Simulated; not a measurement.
# GaBO3 (R-3c): Be_Ga, q = 0, part 2 of 3

Aim: the structure, spin and electronic states of Be_Ga in GaBO3 (R-3c) with charge 0. The model is a cell of 80 host atoms with 1 Ga taken out and 1 Be put in.

Plane-wave PAW DFT, PBEsol and LDA; relaxation and single points of a defect supercell.

So far: The structure; Geometry, PBEsol.

## Step 2: Geometry, PBEsol (continued)

Level of this step: plane-wave PAW DFT, PBEsol; relaxation of all atoms of a defect supercell.

The steps of the relaxation:

| step | energy less that of the first step (eV) | largest force component (eV/Å) |
| --- | --- | --- |
| 1 | 0.0000 | 3.6932 |
| 2 | -1.7304 | 2.0780 |
| 3 | -2.2682 | 0.4595 |
| 4 | -2.3769 | 0.3059 |
| 5 | -2.4223 | 0.3349 |
| 6 | -2.4672 | 0.4348 |
| 7 | -2.5181 | 0.3827 |
| 8 | -2.5863 | 0.2931 |
| 9 | -2.6357 | 0.2170 |
| 10 | -2.6511 | 0.0766 |
| 11 | -2.6529 | 0.0360 |
| 12 | -2.6532 | 0.0089 |

The atoms that moved most (Å, from the sites as typed, ahead of the random displacement):

```csv
atom,dx,dy,dz,length
Be72,0.000,0.000,-0.741,0.741
O70,-0.013,0.035,0.072,0.081
O38,-0.024,-0.029,0.071,0.080
O59,0.037,-0.006,0.071,0.080
O46,-0.034,-0.055,-0.026,0.069
O15,-0.031,0.056,-0.026,0.069
O27,0.064,-0.002,-0.026,0.069
B33,0.035,0.008,0.017,0.040
```

The largest force component ends at 0.0089 eV/Å, within the tolerance of 0.02 eV/Å. The energy fell by 2.65 eV, counted from the randomly displaced start.

Neighbours of Be72 at the end:

```
atom  distance (Å)
 O27         1.612
 O15         1.612
 O46         1.612
 O38         2.584
 O59         2.584
 O70         2.584
 B33         2.647
 B53         2.647
 B63         2.647
```

## Step 3: Single point on the relaxed structure

This run also reports how far each state near the gap is spread, and the spin density at the nuclei.

The input, q0_M1.point/input.yaml:

```yaml
crystal:
  checkpoint: "../q0_M1.relax_smeared.run"
  host: checkpoint
basis:
  ecutwfc: 420
  xc_grid: 2
hamiltonian:
  xc: pbesol
kpoints:
  mp_grid: { grid: [1, 1, 1] }
magnetization:
  spin_polarized: true
  initial_magnetization: 1
  spin_locking: { lock_magnetization: hard }
scf:
  occupations: { method: fermi_dirac, width: 0.01 }
  max_iter: 80
output:
  forces: true
  eigenvalues: true
  charged_corrections:
    epsilon: [3.9, 3.9, 3.48]
    static_epsilon: [10.39, 10.39, 11.08]
    defect_position: [0.5, 0.5, 0.5]
  eigenstates: { localisation: true }
  populations: true
  efg: {}
  band_densities: [{ bands: [v1, v1] }, { bands: [c1, c1] }]
  write_density: true
  write_potential: true
  volumetric_format: npy
checkpoint:
  read: "../q0_M1.relax_smeared.run"
  write: "../q0_M1.point.run"
  compress: false
  write_wavefunctions: false
  write_every: 100000
```

Launch:

```sh
> dft run input.yaml --threads 4 --pin off --max-ram 6594MiB --backend cpu --events-out ev --progress --plain --runs-dir out
```

Numbers of over 12 decimals in the logs are rounded to 6 here.

The log of the run:

```text
[...]
crystal.checkpoint: the structure is that of <dir>, a `relax` run, at its step 12: its result, under pbesol at a charge of 0 e; 80 atoms read, 0 with a starting moment; crystal.structure_sha256 for this input is
[...]
Crystal: 80 atoms, lattice volume = 688.139 Å³
Basis set: ecut = 420 eV, 13447 PW (Γ), exchange–correlation on 150×150×150 points (8 copies of the dense FFT grid, shifted against one another)
Bands: 347, of which v1, the nominal top of the filled ones, is band 267 counted from 1 (266 counted from 0)
Symmetry: 1 space group operations
[...]
k-points: 1
[...]
Stability of the state it starts from, as read at its close in the collinear treatment: not read negative (Ritz values of 1 − χ₀K, real part plus size of imaginary part, from 1.1 to 1.2, by its mixing steps under no symmetry); [...]
Starting moments: Σ|m| = 1 μB on 80 of 80 sites; this step starts from the density that it was given
[...]
SCF iter   1: F=—  HF=-85652.108703 eV  |F-HF|=—  |Δ(HF+E_count)|=         —  Δρ=1.97e-6 (↑6.45e-7 ↓1.97e-6)  dr2=5.47e-8  dr2_m=5.56e-9  M=1.000 μB ∫|m|=1.101 μB  β_m=0.30  ethr=3.24e-11  ⟨swp⟩=4.0  Hψ=1686  notcnv=0
[...]
spin=Collinear: Kerker preconditioning applied to the charge; magnetization (m = ρ↑ − ρ↓) channel mixes plain (no charge-response kernel on spin).
SCF iter   2: F=—  HF=-85652.108703 eV  |F-HF|=—  |Δ(HF+E_count)|=  6.11e-10  Δρ=4.62e-6 (↑4.18e-7 ↓4.62e-6)  dr2=2.13e-7  dr2_m=3.13e-8  M=1.000 μB ∫|m|=1.101 μB  β_m=0.21  ethr=1.03e-11  ⟨swp⟩=6.0  Hψ=3067  notcnv=0  recentre
SCF iter   3: F=-85652.108703 eV  HF=-85652.108703 eV  |F-HF|=2.73e-8  |Δ(HF+E_count)|=   3.23e-9  Δρ=1.30e-6 (↑3.84e-7 ↓1.30e-6)  dr2=3.14e-8  dr2_m=2.60e-9  M=1.000 μB ∫|m|=1.101 μB  ethr=1.03e-11  ⟨swp⟩=5.0  Hψ=3201  notcnv=0
SCF 1 converged in 3 iterations: F = -85652.108703 eV  dr2 = 3.14e-8
[...]
SCF converged after 3 iterations
[...]
Magnetization: 1.0000 μB (267.0000 up, 266.0000 down)
Absolute magnetization: 1.1017 μB (∫|ρ↑−ρ↓|, with the PAW one-centre terms)
[...]
Per-site moments (μB) at R_I (Å): [(0.0010687, 0.820857), (3.222616897503295e-5, 0.821156), (-1.4171932296457862e-5, 0.570368), [... 77 left out ...]
Free energy (F): -85652.108703 eV
[...]
Internal energy: -85652.094840 eV  (E = F + TS)
E sigma→0 (E₀):  -85652.101771 eV
Entropy (-TS):   -0.013863 eV (-0.173 meV/atom)
Fermi energy:    7.639280 (↑ 9.494403, ↓ 7.639280) eV
[...]
--- Forces (eV/Å), atoms counted from 1 ---
  atom   1  Ga     0.00079904     0.00164300     0.00201749
  atom   2  Ga     0.00066953    -0.00147818     0.00199451
  [... 12 atoms left out ...]
  atom  15  O      0.00339710    -0.00001578    -0.00089409
  [... 11 atoms left out ...]
  atom  27  O     -0.00161166     0.00005611    -0.00297464
  [... 5 atoms left out ...]
  atom  33  B      0.00156748     0.00472594    -0.00044175
  [... 4 atoms left out ...]
  atom  38  O      0.00166230    -0.00146003     0.00289887
  [... 7 atoms left out ...]
  atom  46  O      0.00319305     0.00069511    -0.00160461
  [... 6 atoms left out ...]
  atom  53  B     -0.00067684     0.00206360    -0.00119489
  [... 5 atoms left out ...]
  atom  59  O      0.00065620     0.00126492     0.00285654
  [... 3 atoms left out ...]
  atom  63  B     -0.00420481    -0.00331361     0.00019010
  [... 6 atoms left out ...]
  atom  70  O     -0.00302966    -0.00092383     0.00079530
  [... 1 atom left out ...]
  atom  72  Be     0.00100959     0.00129141     0.00222951
  [... 8 atoms left out ...]
  max |Σ_I F_I| component: 3.55e-5 eV/Å
--- PAW observables at the nuclei: V_zz in 10²¹ V/m², potentials from the cell's mean, atoms counted from 1 ---
  [... 28 lines on atoms farther from the defect left out ...]
  atom  15  O  V_zz =    -7.436103   η = 0.5387   by run symmetry: allowed
            electrostatic potential = -623.354422 V   contact ρ = 2140.492847 e/Å³   contact ρ_s (e/Å³): all electrons -0.003881, valence -0.002161
  [... 22 lines on atoms farther from the defect left out ...]
  atom  27  O  V_zz =    -7.434444   η = 0.5388   by run symmetry: allowed
[...]
atom  33  B  V_zz =    +2.610441   η = 0.0278   by run symmetry: allowed
[...]
atom  38  O  V_zz =    +4.375293   η = 0.5972   by run symmetry: allowed
[...]
atom  46  O  V_zz =    -7.435835   η = 0.5384   by run symmetry: allowed
[...]
atom  53  B  V_zz =    +2.610447   η = 0.0275   by run symmetry: allowed
[...]
atom  59  O  V_zz =    +4.388768   η = 0.5840   by run symmetry: allowed
[...]
atom  63  B  V_zz =    +2.610404   η = 0.0274   by run symmetry: allowed
[...]
atom  70  O  V_zz =    +4.370662   η = 0.5987   by run symmetry: allowed
[...]
atom  72  Be V_zz =    +0.843271   η = 0.0012   by run symmetry: allowed
[...]
--- Band table (eV) ---
[...]
--- Löwdin populations: 80 sites ---
  site symbol       q [e]    m [muB]
     0     Ga     11.9676    -0.0031
     1     Ga     11.9629    -0.0001
  [... 12 atoms left out ...]
    14      O      6.6672     0.0010
  [... 11 atoms left out ...]
    26      O      6.6673     0.0010
  [... 5 atoms left out ...]
    32      B      2.4104    -0.0013
  [... 4 atoms left out ...]
    37      O      6.4553     0.2098
  [... 7 atoms left out ...]
    45      O      6.6672     0.0010
  [... 6 atoms left out ...]
    52      B      2.4104    -0.0013
  [... 5 atoms left out ...]
    58      O      6.4557     0.2088
  [... 3 atoms left out ...]
    62      B      2.4104    -0.0013
  [... 6 atoms left out ...]
    69      O      6.4551     0.2101
  [... 1 atom left out ...]
    71     Be      0.3746    -0.0015
  [... 8 atoms left out ...]
  spilling = 0.004897 (of n_electrons = 533.000000)
--- Band densities, each state counted as filled ---
  window                                       electrons  max residual (eV)  cut levels
  bands: [v1, v1]                    1.000000 + 1.000000             1.3e-8           2
  bands: [c1, c1]                    1.000000 + 1.000000             1.3e-6           0
```

The job ended after 20 s (4 threads of Arm Neoverse V2, shared host; peak memory 1.7 GiB; 77 s of CPU time).

In the SCF lines HF is the Harris–Foulkes energy and dr2 the Hartree energy of the density residual, in eV; the loop may stop once dr2 is under the threshold and the program's other checks hold. Hψ counts applications of the Hamiltonian.

From eigenstates.tsv, first k-point; energies on the run's zero. The participation number counts the atoms that a state is spread over, of 80; bands count from 0.

| spin | band | energy (eV) | occupation | participation | largest share on | share |
| --- | --- | --- | --- | --- | --- | --- |
| down | 261 | 7.276 | 1.00 | 26.2 | O45 | 0.08 |
| down | 262 | 7.365 | 1.00 | 26.9 | O10 | 0.09 |
| down | 263 | 7.365 | 1.00 | 26.9 | O8 | 0.12 |
| down | 264 | 7.389 | 1.00 | 18.8 | O67 | 0.08 |
| down | 265 | 7.639 | 0.50 | 6.4 | O59 | 0.35 |
| down | 266 | 7.639 | 0.50 | 6.4 | O70 | 0.30 |
| down | 267 | 11.628 | 0.00 | 62.0 | Ga2 | 0.03 |
| down | 268 | 12.618 | 0.00 | 47.0 | Ga1 | 0.05 |
| down | 269 | 12.659 | 0.00 | 43.2 | Ga12 | 0.05 |
| down | 270 | 13.201 | 0.00 | 25.3 | Ga71 | 0.15 |
| down | 271 | 13.330 | 0.00 | 33.4 | Ga62 | 0.10 |
| up | 261 | 7.228 | 1.00 | 32.2 | O67 | 0.06 |
| up | 262 | 7.281 | 1.00 | 20.6 | O58 | 0.10 |
| up | 263 | 7.288 | 1.00 | 18.7 | O38 | 0.10 |
| up | 264 | 7.289 | 1.00 | 18.4 | O10 | 0.11 |
| up | 265 | 7.363 | 1.00 | 33.6 | O70 | 0.07 |
| up | 266 | 7.363 | 1.00 | 33.3 | O59 | 0.08 |
| up | 267 | 11.619 | 0.00 | 62.1 | Ga2 | 0.03 |
| up | 268 | 12.611 | 0.00 | 46.8 | Ga1 | 0.05 |
| up | 269 | 12.656 | 0.00 | 43.1 | Ga12 | 0.05 |
| up | 270 | 13.195 | 0.00 | 25.6 | Ga71 | 0.15 |
| up | 271 | 13.323 | 0.00 | 33.5 | Ga12 | 0.09 |

Valence electrons by atom (Löwdin), nearest atoms first, with the excess over far atoms of the same element, which can also hold differences between inequivalent host sites (the log counts sites from 0):

| atom | distance from the centre (Å) | electrons | excess |
| --- | --- | --- | --- |
| Be72 | 0.74 | 0.375 | - |
| O46 | 1.96 | 6.667 | 0.179 |
| O27 | 1.96 | 6.667 | 0.179 |
| O15 | 1.96 | 6.667 | 0.179 |
| O70 | 2.07 | 6.455 | -0.033 |
| O59 | 2.07 | 6.456 | -0.033 |
| O38 | 2.07 | 6.455 | -0.033 |
| B63 | 2.86 | 2.410 | -0.006 |

The largest moments in the atoms' spheres: O70 0.13, O38 0.13, O59 0.13, O9 0.03, O8 0.03, O10 0.03 μB.

Isotropic hyperfine couplings from the contact spin densities (Fermi contact term with core polarisation, no dipolar part), the largest:

```
atom  isotope  distance from the centre (Å)  contact spin density (e/Å³)  A (MHz)
 Ga1     69Ga                          5.80                       -0.203    -32.3
Ga31     69Ga                          3.54                       -0.134    -21.3
Ga61     69Ga                          3.54                       -0.133    -21.2
Ga51     69Ga                          3.54                       -0.132    -21.1
 O70      17O                          2.07                        0.127    -11.4
 O38      17O                          2.07                        0.127    -11.4
 O59      17O                          2.07                        0.126    -11.3
 B24      11B                          2.90                      -0.0342     -7.3
 B14      11B                          2.90                      -0.0342     -7.3
 B44      11B                          2.90                      -0.0340     -7.2
```

Spin density in the ac plane at fractional y = 0.500, through the centre, with atoms of O and Ga and Be within 0.45 Å of it.

Ten even steps from '_' (0.00 e/Å³) to '@' (0.31 e/Å³), each cell a mean:
```
____________________________________________________________
____________________________________________________________
____________________________________________________________
____________________________________________________________
__________________::::______________________________________
__________________..==::--..________________________________
______________________..@@**..______________________________
________________________::==::______________________________
____________________________________________________________
____________________________________________________________
____________________________________________________________
____________________________________________________________
____________________________________________________________
____________________________________________________________
____________________________________________________________
____________________________________________________________
____________________________________________________________
____________________________________________________________
____________________________________________________________
____________________________________________________________
____________________________________________________________
____________________________________________________________
____________________________________________________________
____________________________________________________________
```
Columns run along a (10.8 Å), rows up along c (10.8 Å). Atoms in or near the plane, at fractional coordinates: O at (0.12, 0.28), O at (0.13, 0.78), Ga at (0.00, 0.00), O at (0.37, 0.22), Ga at (0.00, 0.50), O at (0.37, 0.73), O at (0.62, 0.28), O at (0.63, 0.78), Ga at (0.50, 0.00), O at (0.87, 0.23), Be at (0.47, 0.47), O at (0.88, 0.73).

Electrostatic potential energy in the ac plane at fractional y = 0.500, through the centre, with atoms of O and Ga and Be within 0.45 Å of it. With pseudopotentials it is smooth inside the atoms' cores, unlike the true potential.

Ten even steps from '_' (-32 eV) to '@' (14 eV), each cell a mean:
```
======**%%@@@@@@@@@@@@@@%%**========##@@@@@@@@@@@@@@@@%%**==
++====**%%@@@@@@@@@@@@@@@@%%**++====**%%@@@@@@@@@@@@@@@@%%##
%%##**##%%@@@@@@@@@@@@@@@@@@@@%%##**##%%@@@@@@@@@@@@@@@@@@@@
@@##**##%%@@@@@@%%%%%%@@@@@@@@@@##++##%%@@@@@@%%%%%%@@@@@@@@
@@**....==@@@@@@@@**--==%%@@@@@@**....==%%@@@@@@**--++%%@@@@
@@%%--____==@@@@@@##..__::##@@@@%%--____++@@@@@@##..__::%%@@
@@@@%%==..::%%@@@@@@**..__--@@@@@@%%==..::%%@@@@@@++____--@@
@@@@@@@@##**%%@@@@@@@@%%==++%%@@@@@@@@####%%@@@@@@@@**----%%
@@@@@@@@@@%%%%@@@@@@@@@@@@@@@@@@@@@@@@@@%%%%@@@@@@@@%%####%%
##@@@@@@@@@@@@@@@@@@@@@@@@@@@@@@@@@@@@@@@@@@@@@@@@%%##++++++
==**%%@@@@@@@@@@@@@@%%%%####%%@@@@@@@@@@@@@@@@@@@@@@##++--==
====**%%@@@@@@@@@@@@%%##--::==##@@@@@@@@@@@@@@@@@@@@%%**====
======##@@@@@@@@@@@@@@%%==____--##@@@@@@@@@@@@@@@@@@@@%%**==
======**%%@@@@@@@@@@@@@@%%==..::++%%@@@@@@@@@@@@@@@@@@@@%%##
%%##**##%%@@@@@@@@@@@@@@@@%%##****%%@@@@@@@@@@@@@@@@@@@@@@@@
@@##++##%%@@@@@@%%%%%%@@@@@@@@%%++++##@@@@@@@@@@%%%%@@@@@@@@
@@++....++@@@@@@@@**==++%%@@@@@@==__..**@@@@@@@@**--++%%@@@@
@@%%::____++@@@@@@**____--%%@@@@%%::____**@@@@@@**..__::%%@@
@@@@%%--..--%%@@@@@@==____==@@@@@@%%--..==%%@@@@@@==____--@@
@@@@@@%%##**%%@@@@@@%%**::--%%@@@@@@%%####%%@@@@@@@@**----%%
@@@@@@@@@@%%%%@@@@@@@@%%####%%@@@@@@@@@@%%%%@@@@@@@@%%####%%
##@@@@@@@@@@@@@@@@@@@@##++++**##@@@@@@@@@@@@@@@@@@%%##++++++
==**%%@@@@@@@@@@@@@@@@%%==--====**%%@@@@@@@@@@@@@@@@##++--==
====**%%@@@@@@@@@@@@@@%%**========**%%@@@@@@@@@@@@@@%%**====
```
Columns run along a (10.8 Å; values clipped at the 3rd and 97th percentile), rows up along c (10.8 Å). Atoms in or near the plane, at fractional coordinates: O at (0.12, 0.28), O at (0.13, 0.78), Ga at (0.00, 0.00), O at (0.37, 0.22), Ga at (0.00, 0.50), O at (0.37, 0.73), O at (0.62, 0.28), O at (0.63, 0.78), Ga at (0.50, 0.00), O at (0.87, 0.23), Be at (0.47, 0.47), O at (0.88, 0.73).

Valence density in the ac plane at fractional y = 0.500, through the centre, with atoms of O and Ga and Be within 0.45 Å of it. It is the smooth field of the valence electrons, not physical close to the nuclei.

Values in e/Å³, 13 rows by 16 columns, each cell a mean:
```
10  1  0  0  0  0  0  2 10  1  0  0  0  0  0  2
 1  1  0  0  0  0  0  0  1  1  0  0  0  0  0  0
 1  4  2  0  0  2  2  0  1  4  2  0  0  2  1  0
 0  1  3  1  0  2  4  1  0  1  3  1  0  2  5  1
 0  0  0  0  0  0  1  1  0  0  0  0  0  0  1  1
 2  0  0  0  0  0  0  0  0  0  0  0  0  0  1  4
18  1  0  0  0  0  0  0  0  0  0  0  0  0  0  9
 2  1  0  0  0  0  0  0  0  0  0  0  0  0  0  0
 1  2  1  0  0  1  0  0  1  2  0  0  0  1  0  0
 0  4  4  0  0  3  4  0  0  4  3  0  0  3  4  1
 0  0  1  1  0  1  3  1  0  0  1  1  0  1  3  1
 0  0  0  0  0  0  0  1  0  0  0  0  0  0  0  1
12  0  0  0  0  0  1 11 11  0  0  0  0  0  1 11
```
Columns run along a (10.8 Å), rows up along c (10.8 Å). Atoms in or near the plane, at fractional coordinates: O at (0.12, 0.28), O at (0.13, 0.78), Ga at (0.00, 0.00), O at (0.37, 0.22), Ga at (0.00, 0.50), O at (0.37, 0.73), O at (0.62, 0.28), O at (0.63, 0.78), Ga at (0.50, 0.00), O at (0.87, 0.23), Be at (0.47, 0.47), O at (0.88, 0.73).

(Continued in part 3 of 3.)

[Logs are printed without paths, hosts, clocks, repeated set-up lines and the standing remarks that a program may print on its own settings, such as how far it seeks lower states.]

[Hosts, paths, dates, database ids (printed as entryN), source tags and the programs' standing remarks are cut or masked in the printed files.]

[A defect's name tells the site on which it was built; relaxed atoms can leave that site.]

[For some hosts the program warned that the k-mesh of the response run may be too coarse for force constants and the static dielectric constant; such warnings are not shown here.]
